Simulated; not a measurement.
**Electron–phonon scattering in CeCu2Ge2 (I4/mmm)**

Question: is the lattice of CeCu2Ge2 (I4/mmm) stable, and if so, what are its coupling constant and resistivity?

Method: DFT PBEsol, scalar-relativistic, plane waves, PAW, the trivalent lanthanide norm-conserving with 4f in the core; PAW set nc+soft_1.

Experimental background.

For CeCu2Ge2 (bulk), “Growth and Properties of Heavy Fermion CeCu2Ge2 and CeFe2Ge2 thin films” (2011, arxiv:1103.5813) quotes earlier work: Sommerfeld coefficient γ (electronic specific heat coefficient) 220 mJ/(mol K²).

## (1) The starting structure

The structure is tetragonal, space group I4/mmm (No. 139). The conventional cell has a = 4.157 Å, b = 4.157 Å, c = 10.125 Å, α = 90.00°, β = 90.00°, γ = 90.00°. Nearest to Ce lie 8 Ge at 3.20 Å and 8 Cu at 3.28 Å. Nearest to Cu lie 4 Ge at 2.44 Å and 4 Cu at 2.94 Å and 4 Ce at 3.28 Å. Ge has 4 Cu at 2.44 Å and 1 Ge at 2.51 Å and 4 Ce at 3.20 Å nearest. Farther neighbours are not listed.

As a file:

```cif
data_structure
_symmetry_space_group_name_H-M 'P 1'
_symmetry_Int_Tables_number 1
_cell_length_a 5.8541
_cell_length_b 5.8541
_cell_length_c 5.8541
_cell_angle_alpha 138.410
_cell_angle_beta 138.410
_cell_angle_gamma 60.276
_cell_volume 87.48
loop_
_atom_site_label
_atom_site_type_symbol
_atom_site_fract_x
_atom_site_fract_y
_atom_site_fract_z
_atom_site_occupancy
Ce1 Ce 0.00000 0.00000 0.00000 1
Cu2 Cu 0.25000 0.75000 0.50000 1
Cu3 Cu 0.75000 0.25000 0.50000 1
Ge4 Ge 0.62375 0.62375 0.00000 1
Ge5 Ge 0.37625 0.37625 0.00000 1
```

## (2) Relaxing cell and atoms

Lattice constant and positions set the bands and the force constants, so the cell is relaxed first.

Input file input.yaml:

```yaml
crystal:
  lattice:
    - [-2.0783710154, 2.0783710154, 5.0627284256]
    - [2.0783710154, -2.0783710154, 5.0627284256]
    - [2.0783710154, 2.0783710154, -5.0627284256]
  atoms:
    - { symbol: Ce, position: [0.0, 0.0, 0.0] }
    - { symbol: Cu, position: [0.25, 0.75, 0.5] }
    - { symbol: Cu, position: [0.75, 0.25, 0.5] }
    - { symbol: Ge, position: [0.62375377, 0.62375377, 0.0] }
    - { symbol: Ge, position: [0.37624623, 0.37624623, 0.0] }
kpoints:
  mp_grid: { grid: [8, 8, 8] }
hamiltonian:
  xc: pbesol
  pseudopotentials:
    kind: paw
    paw:
      Ce: "pseudopotentials/pbe/nc/lanthanide_3plus/Ce.nc.paw"
      folder: soft_1
    xc_functional: pbe
scf:
  occupations: { method: gaussian, width: 0.1 }
output:
  forces: true
  stress: true
  eigenvalues: true
relax:
  adjacent_minimum: "off"
  f_tol: 0.005
  max_steps: 80
  cell: { stress_tol: 0.05 }
```

Run with:

```sh
> dft run input.yaml --threads 8 --pin off --max-ram 20480MiB --backend cpu --events-out ev --progress --plain --runs-dir out
```

Numbers of over 12 decimals in the logs are rounded to 6 here.

The program printed:

```text
Ce: read from a norm-conserving record beside PAW files; such a site has no one-centre terms, and under a hybrid no exact exchange with its core (scaled_semilocal), whatever hamiltonian.pseudopotentials.frozen_core_exchange says
Engine: dft, aarch64-unknown-linux-gnu
Pseudopotentials: kind: paw
Pseudopotential: Ce, nc, valence charge 11, recommended cutoff 653.07327 eV (normal), <dir>
Pseudopotential: Cu, paw, valence charge 19, recommended cutoff 420 eV (normal), soft_1/Cu.paw
Pseudopotential: Ge, paw, valence charge 14, recommended cutoff 420 eV (normal), soft_1/Ge.paw
Functional definition: PBEsol
  exchange = pbesol_x
  correlation = pbesol_c
Crystal: 5 atoms, lattice volume = 87.476 Å³
Basis set: ecut = 653.07327 eV, 3389 PW (Γ), exchange–correlation on 100×100×100 points (8 copies of the dense FFT grid, shifted against one another)
Bands: 47, of which v1, the nominal top of the filled ones, is band 39 counted from 1 (38 counted from 0)
Symmetry: 16 space group operations
Space group: I4/mmm (ITA 139), of the structure as read, at distance tolerance 4.4e-5 Å
k-points: 59 of 512
Non-local potential: Ce, projectors of the file, l = 0: 2, l = 1: 2, l = 2: 2, l = 3: 1
Non-local potential: Cu, projectors of the file, l = 0: 3, l = 1: 2, l = 2: 3, l = 3: 1
Non-local potential: Ge, projectors of the file, l = 0: 2, l = 1: 2, l = 2: 3, l = 3: 1
PAW form: soft (Blöchl's): semilocal exchange-correlation on the pseudo side does not see the compensation charge
PAW frozen core: Cu, regenerated for the run's functional, and the local potential with it (the file was generated under x = pbe(κ = 0.804, μ = 0.219515), c = pbe(β = 0.066725))
PAW frozen core: Ge, regenerated for the run's functional, and the local potential with it (the file was generated under x = pbe(κ = 0.804, μ = 0.219515), c = pbe(β = 0.066725))
PAW one-centre angular grid: Cu, 590 points (default); XC on 64 Gauss nodes
PAW one-centre angular grid: Ge, 590 points (default); XC on 64 Gauss nodes
Initial density: superposition of atomic densities (chi_scale 0.1, normalization cell, long waves kept (reshape's long-wave potential 0.00 eV rms))
Initial wavefunctions: pseudopotential atomic-orbital guess
Functional: x = pbesol(κ = 0.804, μ = 0.123457), c = pbesol(β = 0.046)
SCF iter   1: F=—  HF=-22668.536529 eV  |F-HF|=—  |Δ(HF+E_count)|=         —  Δρ=4.44e-1  dr2=1.51e2  ethr=3.10e-3  ⟨swp⟩=6.1  Hψ=9186  notcnv=0
preconditioner: auto → Kerker (q_TF=auto, 2.671 Å⁻¹)  [metal: Δε(μ)=0.001 eV  Ē_g=14.590 eV  σ=0.100 eV  W_gap=0.01  n_scr=32 (ndim 8)  ℏωp=30.5 eV  f_vac=0.000  D(μ)=10.93/eV (n_scr^D=154)]
SCF iter   2: F=—  HF=-22661.397772 eV  |F-HF|=—  |Δ(HF+E_count)|=    7.14e0  Δρ=2.03e-1  dr2=3.37e1  ethr=3.10e-3  ⟨swp⟩=3.0  Hψ=5956  notcnv=0  defer=109
SCF iter   3: F=—  HF=-22658.987560 eV  |F-HF|=—  |Δ(HF+E_count)|=    2.41e0  Δρ=8.66e-2  dr2=7.35e0  ethr=3.10e-3  ⟨swp⟩=2.3  Hψ=4183  notcnv=0  defer=125
SCF iter   4: F=—  HF=-22658.287496 eV  |F-HF|=—  |Δ(HF+E_count)|=   7.00e-1  Δρ=3.41e-2  dr2=1.39e0  ethr=3.10e-3  ⟨swp⟩=2.2  Hψ=3683  notcnv=0  defer=127
SCF iter   5: F=—  HF=-22658.142043 eV  |F-HF|=—  |Δ(HF+E_count)|=   1.45e-1  Δρ=1.45e-2  dr2=2.87e-1  ethr=1.80e-3  ⟨swp⟩=2.7  Hψ=4425  notcnv=0  defer=131
SCF iter   6: F=—  HF=-22658.072870 eV  |F-HF|=—  |Δ(HF+E_count)|=   6.92e-2  Δρ=5.40e-3  dr2=3.09e-2  ethr=3.73e-4  ⟨swp⟩=2.1  Hψ=5272  notcnv=0  defer=126
SCF iter   7: F=—  HF=-22658.071766 eV  |F-HF|=—  |Δ(HF+E_count)|=   1.10e-3  Δρ=2.47e-3  dr2=4.60e-3  ethr=4.01e-5  ⟨swp⟩=2.6  Hψ=4315  notcnv=0  defer=125
SCF iter   8: F=—  HF=-22658.071085 eV  |F-HF|=—  |Δ(HF+E_count)|=   6.81e-4  Δρ=3.34e-4  dr2=1.51e-4  ethr=5.98e-6  ⟨swp⟩=2.6  Hψ=4390  notcnv=0  defer=125
SCF iter   9: F=—  HF=-22658.071071 eV  |F-HF|=—  |Δ(HF+E_count)|=   1.38e-5  Δρ=7.71e-5  dr2=3.67e-6  ethr=1.96e-7  ⟨swp⟩=2.0  Hψ=4379  notcnv=0  defer=125
SCF iter  10: F=—  HF=-22658.071015 eV  |F-HF|=—  |Δ(HF+E_count)|=   5.56e-5  Δρ=1.33e-5  dr2=2.09e-7  ethr=4.77e-9  ⟨swp⟩=2.9  Hψ=5082  notcnv=0  defer=125
SCF iter  11: F=-22658.071015 eV  HF=-22658.071015 eV  |F-HF|=5.14e-8  |Δ(HF+E_count)|=   6.43e-9  Δρ=5.51e-6  dr2=2.46e-8  ethr=1.30e-10  ⟨swp⟩=11.1  Hψ=12478  notcnv=0
SCF 1 converged in 11 iterations: F = -22658.071015 eV  dr2 = 2.46e-8
  greatest PAW one-centre occupation: 1.000 electrons in one spin orbital (limit 2), on the Cu atom at site 2 (counted from 0), in its partial waves of l = 0
relax step   1: F+E_penalty+E_count = -22658.07101532 eV  Δ(F+E_penalty+E_count) = +0.000e0 eV  max|allowed force component| = 2.307e-1 eV/Å  Δτ_max = 0.0000 Å  P = -0.632 GPa  Ω = 87.476 Å³  (11 SCF iters, dr2 threshold 1.00e-7 eV, accepted)
Crystal: 5 atoms, lattice volume = 87.229 Å³
Basis set: ecut = 653.07327 eV, 3357 PW (Γ), exchange–correlation on 100×100×100 points (8 copies of the dense FFT grid, shifted against one another)
Initial density: handed on by an earlier stage of this run
Initial wavefunctions: those handed on with the density
iter 1 solved again at ethr=1.85e-6 eV; its pass at ethr=3.10e-3 eV (dr2=1.42e-3 eV) is discarded
SCF iter   1: F=—  HF=-22658.075955 eV  |F-HF|=—  |Δ(HF+E_count)|=         —  Δρ=1.63e-3  dr2=1.39e-3  ethr=1.85e-6  ⟨swp⟩=3.0  Hψ=11738  notcnv=0
preconditioner: auto → Kerker (q_TF=auto, 2.672 Å⁻¹)  [metal: Δε(μ)=0.003 eV  Ē_g=15.976 eV  σ=0.100 eV  W_gap=0.01  n_scr=32 (ndim 8)  ℏωp=30.5 eV  f_vac=0.000  D(μ)=1.67/eV (n_scr^D=10)]
SCF iter   2: F=—  HF=-22658.075777 eV  |F-HF|=—  |Δ(HF+E_count)|=   1.78e-4  Δρ=4.75e-4  dr2=1.08e-4  ethr=1.80e-6  ⟨swp⟩=2.0  Hψ=3393  notcnv=0
SCF iter   3: F=—  HF=-22658.075684 eV  |F-HF|=—  |Δ(HF+E_count)|=   9.30e-5  Δρ=3.00e-4  dr2=6.23e-5  ethr=1.41e-7  ⟨swp⟩=2.0  Hψ=4913  notcnv=0
SCF iter   4: F=—  HF=-22658.075677 eV  |F-HF|=—  |Δ(HF+E_count)|=   6.98e-6  Δρ=1.07e-4  dr2=9.94e-6  ethr=8.10e-8  ⟨swp⟩=2.0  Hψ=3360  notcnv=0
SCF iter   5: F=—  HF=-22658.075676 eV  |F-HF|=—  |Δ(HF+E_count)|=   3.43e-7  Δρ=2.88e-5  dr2=8.21e-7  ethr=1.29e-8  ⟨swp⟩=2.0  Hψ=3712  notcnv=0
SCF iter   6: F=—  HF=-22658.075677 eV  |F-HF|=—  |Δ(HF+E_count)|=   2.27e-7  Δρ=1.14e-5  dr2=1.94e-7  ethr=6.49e-10  ⟨swp⟩=5.1  Hψ=10466  notcnv=0
SCF iter   7: F=-22658.075676 eV  HF=-22658.075677 eV  |F-HF|=8.33e-8  |Δ(HF+E_count)|=   4.95e-9  Δρ=7.33e-6  dr2=8.15e-8  ethr=2.51e-10  ⟨swp⟩=3.4  Hψ=7592  notcnv=0
SCF 2 converged in 7 iterations: F = -22658.075676 eV  dr2 = 8.15e-8
[...]
SCF iter   2: F=—  HF=-22658.077090 eV  |F-HF|=—  |Δ(HF+E_count)|=   9.92e-5  Δρ=4.85e-4  dr2=1.14e-4  ethr=1.04e-6  ⟨swp⟩=2.0  Hψ=3364  notcnv=0
SCF iter   3: F=—  HF=-22658.077017 eV  |F-HF|=—  |Δ(HF+E_count)|=   7.38e-5  Δρ=2.72e-4  dr2=5.26e-5  ethr=1.48e-7  ⟨swp⟩=2.0  Hψ=3470  notcnv=0
SCF iter   4: F=—  HF=-22658.077010 eV  |F-HF|=—  |Δ(HF+E_count)|=   7.14e-6  Δρ=9.91e-5  dr2=1.24e-5  ethr=6.83e-8  ⟨swp⟩=2.0  Hψ=3467  notcnv=0
SCF iter   5: F=—  HF=-22658.077007 eV  |F-HF|=—  |Δ(HF+E_count)|=   2.38e-6  Δρ=3.20e-5  dr2=7.45e-7  ethr=1.61e-8  ⟨swp⟩=2.0  Hψ=4507  notcnv=0
SCF iter   6: F=—  HF=-22658.077007 eV  |F-HF|=—  |Δ(HF+E_count)|=   2.22e-7  Δρ=1.56e-5  dr2=2.06e-7  ethr=6.49e-10  ⟨swp⟩=5.2  Hψ=10741  notcnv=0
SCF iter   7: F=-22658.077007 eV  HF=-22658.077007 eV  |F-HF|=1.13e-7  |Δ(HF+E_count)|=   1.26e-7  Δρ=7.69e-6  dr2=8.43e-8  ethr=2.68e-10  ⟨swp⟩=3.6  Hψ=7942  notcnv=0
SCF 3 converged in 7 iterations: F = -22658.077007 eV  dr2 = 8.43e-8
relax step   3: F+E_penalty+E_count = -22658.07700692 eV  Δ(F+E_penalty+E_count) = -1.330e-3 eV  max|allowed force component| = 1.365e-2 eV/Å  Δτ_max = 0.0118 Å  P = -0.030 GPa  Ω = 87.068 Å³  energy of the carried Pulay correction = +1.443e-5 eV  (7 SCF iters, dr2 threshold 5.00e-7 eV, accepted)
[...]
relax step   4: F+E_penalty+E_count = -22658.07708356 eV  Δ(F+E_penalty+E_count) = -7.664e-5 eV  max|allowed force component| = 1.983e-3 eV/Å  Δτ_max = 0.0021 Å  P = +0.043 GPa  Ω = 87.004 Å³  energy of the carried Pulay correction = +1.671e-5 eV  (7 SCF iters, dr2 threshold 1.60e-8 eV, accepted)
[...]
relax step   5: F+E_penalty+E_count = -22658.07706679 eV  Δ(F+E_penalty+E_count) = +1.677e-5 eV  max|allowed force component| = 1.997e-3 eV/Å  Δτ_max = 0.0000 Å  P = +0.043 GPa  Ω = 87.004 Å³  stress off target by 5.00e-2 GPa  SCF on the basis re-selected at this cell (its energy is not comparable with the rows above)  (6 SCF iters)
[...]
relax step   6: F+E_penalty+E_count = -22658.07707143 eV  Δ(F+E_penalty+E_count) = -4.647e-6 eV  max|allowed force component| = 2.326e-4 eV/Å  Δτ_max = 0.0003 Å  P = -0.009 GPa  Ω = 87.046 Å³  energy of the carried Pulay correction = -1.528e-6 eV  (7 SCF iters, dr2 threshold 6.26e-9 eV, accepted)
iter 1 solved again at ethr=2.78e-8 eV; its pass at ethr=3.10e-3 eV (dr2=2.14e-5 eV) is discarded
SCF iter   1: F=—  HF=-22658.077126 eV  |F-HF|=—  |Δ(HF+E_count)|=         —  Δρ=6.24e-5  dr2=4.54e-8  ethr=2.78e-8  ⟨swp⟩=3.9  Hψ=17257  notcnv=0
preconditioner: auto → Kerker (q_TF=auto, 2.673 Å⁻¹)  [metal: Δε(μ)=0.011 eV  Ē_g=15.996 eV  σ=0.100 eV  W_gap=0.06  n_scr=32 (ndim 8)  ℏωp=30.6 eV  f_vac=0.000  D(μ)=1.44/eV (n_scr^D=10)]
SCF iter   2: F=—  HF=-22658.077074 eV  |F-HF|=—  |Δ(HF+E_count)|=   5.20e-5  Δρ=3.15e-5  dr2=1.17e-8  ethr=5.89e-11  ⟨swp⟩=2.3  Hψ=4790  notcnv=0
SCF iter   3: F=—  HF=-22658.077074 eV  |F-HF|=—  |Δ(HF+E_count)|=   7.01e-8  Δρ=6.78e-7  dr2=1.97e-10  ethr=1.51e-11  ⟨swp⟩=1.1  Hψ=2895  notcnv=0
iter 4 did not close the SCF: its close was put off for the readings that it lacked (scf_convergence_deferred on its scf_iter line)
SCF iter   4: F=-22658.077074 eV  HF=-22658.077074 eV  |F-HF|=2.91e-11  |Δ(HF+E_count)|=  1.02e-10  Δρ=1.89e-7  dr2=4.60e-11  ethr=1.00e-12  ⟨swp⟩=2.0  Hψ=4297  notcnv=0
iter 5 did not close the SCF: its close was put off for the readings that it lacked (scf_convergence_deferred on its scf_iter line)
SCF iter   5: F=-22658.077074 eV  HF=-22658.077074 eV  |F-HF|=7.28e-12  |Δ(HF+E_count)|=  7.28e-12  Δρ=1.05e-7  dr2=2.06e-11  ethr=1.00e-12  ⟨swp⟩=1.0  Hψ=2773  notcnv=0
iter 6 did not close the SCF: its close was put off for the readings that it lacked (scf_convergence_deferred on its scf_iter line)
SCF iter   6: F=-22658.077074 eV  HF=-22658.077074 eV  |F-HF|=3.64e-12  |Δ(HF+E_count)|=  3.64e-12  Δρ=3.31e-8  dr2=5.33e-13  ethr=1.00e-12  ⟨swp⟩=1.0  Hψ=2773  notcnv=0
iter 7 did not close the SCF: its close was put off for the readings that it lacked (scf_convergence_deferred on its scf_iter line)
SCF iter   7: F=-22658.077074 eV  HF=-22658.077074 eV  |F-HF|=3.64e-12  |Δ(HF+E_count)|=  3.64e-12  Δρ=2.36e-8  dr2=2.06e-13  ethr=1.00e-12  ⟨swp⟩=1.0  Hψ=2773  notcnv=0
SCF iter   8: F=-22658.077074 eV  HF=-22658.077074 eV  |F-HF|=3.64e-12  |Δ(HF+E_count)|=  3.64e-12  Δρ=8.08e-9  dr2=4.20e-14  ethr=1.00e-12  ⟨swp⟩=2.0  Hψ=7457  notcnv=0
SCF 7 converged in 8 iterations: F = -22658.077074 eV  dr2 = 4.20e-14
relax step   7: F+E_penalty+E_count = -22658.07707369 eV  Δ(F+E_penalty+E_count) = -2.262e-6 eV  max|allowed force component| = 2.298e-4 eV/Å  Δτ_max = 0.0000 Å  P = -0.009 GPa  Ω = 87.046 Å³  stress off target by 1.14e-2 GPa  SCF on the basis re-selected at this cell (its energy is not comparable with the rows above)  (8 SCF iters)
basis re-selected at this cell: Δ(F+E_penalty+E_count) = -2.262e-6 eV, ΔP = -0.000 GPa vs the last step (what re-selecting the basis moved, of the pressure what is left beyond the Pulay correction that the steps carried, after the strain that the cell walked since its last selection, with what the two solves' SCF thresholds leave and, on support functions, any second-order correction that the steps lacked; it is no m [...]
SCF converged after 8 iterations
Free energy (F): -22658.077074 eV
Harris-Foulkes:  -22658.077074 eV  (|F-HF|=3.64e-12)
Internal energy: -22658.069870 eV  (E = F + TS)
E sigma→0 (E₀):  -22658.073472 eV
Entropy (-TS):   -0.007204 eV (-1.441 meV/atom)
Fermi energy:    13.877611 eV
--- Per-component energies (eV) ---
  E_band       = -1011.985755
  E_kinetic    = 939.615637
  E_local      = -15795.139094  (includes V_loc(G=0)·N_el)
  E_nonlocal   = 2286.145881
  E_hartree    = 7051.201030
  E_xc         = -502.487198
  E_vxc        = -482.488421  (∫ρ·V_xc dr)
  E_paw        = -7501.923928  (= ΣΔE_a)
  E_vpaw       = -2062.522509  (= ΣTr[D̂ρ^β])
  E_aug_tail   = 0.000702  (compensation charges beyond the density's cutoff)
  E_ewald      = -9137.731180
  E_core_change = 2.248281  (= ΣΔE_core)
  E_smearing   = -0.007204  (= −TS)
  E_closure    = 0.000000  (closes the sum)
  Σ components = -22658.077074   (vs F -22658.077074, Δ=0.00e0)
--- Forces (eV/Å), atoms counted from 1 ---
  atom   1  Ce     0.00000000     0.00000000     0.00000000
  atom   2  Cu    -0.00000000    -0.00000000    -0.00000000
  atom   3  Cu     0.00000000     0.00000000     0.00000000
  atom   4  Ge    -0.00000000     0.00000000     0.00022980
  atom   5  Ge     0.00000000     0.00000000    -0.00022980
  max |Σ_I F_I| component: 1.39e-17 eV/Å
--- Stress (GPa, compression-positive) ---
       -0.007900      -0.000000       0.000000
       -0.000000      -0.007900      -0.000000
        0.000000      -0.000000      -0.011362
  P = ⅓ Tr σ = -0.0091 GPa (-0.091 kbar)
--- Band table (eV; the first three rows and the last of 59) ---
  k-point 0: bands = [... 35 lower, 11.8319, 11.8319, 13.0466, 14.9940, 14.9940, 16.0394, 16.6400, 17.5111, ... 4 higher]
  k-point 1: bands = [... 35 lower, 11.8098, 12.1921, 12.8324, 13.5522, 15.7097, 16.7734, 17.2005, 17.2085, ... 4 higher]
  k-point 2: bands = [... 35 lower, 11.7652, 12.4236, 12.5872, 12.7367, 16.6487, 17.1510, 17.2245, 17.9465, ... 4 higher]
  k-point 58: bands = [... 35 lower, 12.3077, 13.2233, 13.8780, 15.6425, 15.6458, 15.6458, 15.8956, 16.5908, ... 4 higher]
--- Relaxed structure (5 steps of the walk, 5 accepted, 2 SCFs on fresh bases) ---
  F+E_penalty+E_count = -22658.07707369 eV   max|allowed force component| = 2.298e-4 eV/Å   (the final SCF, on the basis selected at the relaxed cell)
  cell:  # Å, volume = 87.0462 Å³
    - [-2.081193, 2.081193, 5.024181]
    - [2.081193, -2.081193, 5.024181]
    - [2.081193, 2.081193, -5.024181]
  atoms:
    - { symbol: Ce, position: [1.0279379003651921e-19, 1.0279379003651896e-19, 0] }
    - { symbol: Cu, position: [0.250000, 0.75, 0.5] }
    - { symbol: Cu, position: [0.75, 0.250000, 0.5] }
    - { symbol: Ge, position: [0.625821, 0.625821, 0] }
    - { symbol: Ge, position: [0.374179, 0.374179, 0] }
```

Run time: 25 s. Hardware: 8 threads of Arm Neoverse V2, shared host; peak memory 0.92 GiB.

The files freeze the 4f shell of Ce into the core, so its moment is left out.

The steps of the relaxation:

```
step  energy less that of the first step (eV)  largest force component (eV/Å)  pressure (GPa)  volume (Å³)
   1                                   0.0000                          0.2307           -0.63        87.48
   2                                  -0.0047                          0.1141           -0.29        87.23
   3                                  -0.0060                          0.0137           -0.03        87.07
   4                                  -0.0061                          0.0020            0.04        87.00
  5*                                  -0.0061                          0.0020            0.04        87.00
   6                                  -0.0061                          0.0002           -0.01        87.05
  7*                                  -0.0061                          0.0002           -0.01        87.05
```

Relaxation steps marked * repeat the geometry before them on a plane-wave basis chosen anew for their cell, so energy and pressure can jump there.

Forces are held to the 16 operations that the run works with; a distortion that breaks them can't arise in this run.

```
conventional cell, symmetrised  before   after  change
                         a (Å)   4.157   4.162  +0.1 %
                         b (Å)   4.157   4.162  +0.1 %
                         c (Å)  10.125  10.048  -0.8 %
              volume (Å³/atom)   17.50   17.41  -0.5 %
```

The atoms that moved most (Å, as changes of fractional coordinates times the final cell):

```
atom     dx     dy      dz  length
 Ge4  0.000  0.000   0.021   0.021
 Ge5  0.000  0.000  -0.021   0.021
```

The relaxed structure:

```xyz
5
Lattice="-2.0812 2.0812 5.0242 2.0812 -2.0812 5.0242 2.0812 2.0812 -5.0242" Properties=species:S:1:pos:R:3 pbc="T T T"
Ce    0.0000    0.0000    0.0000
Cu    2.0812    0.0000    2.5121
Cu    0.0000    2.0812    2.5121
Ge    0.0000    0.0000    6.2885
Ge    0.0000    0.0000    3.7599
```

Numbers from this step:

* pressure: -0.009054 GPa
* volume per atom: 17.41 Å³/atom
* metallic on mesh: yes
* gap on the k-mesh: 0 eV

The largest force is now 2.3e-4 eV/Å and the largest stress component 0.011 GPa.

(Part 1 of 4 ends here.)

[Logs are printed without paths, hosts, clocks, repeated set-up lines and the standing remarks that a program may print on its own settings, such as how far it seeks lower states.]

[Hosts, paths, dates, database ids (printed as entryN), source tags and the programs' standing remarks are cut or masked in the printed files.]
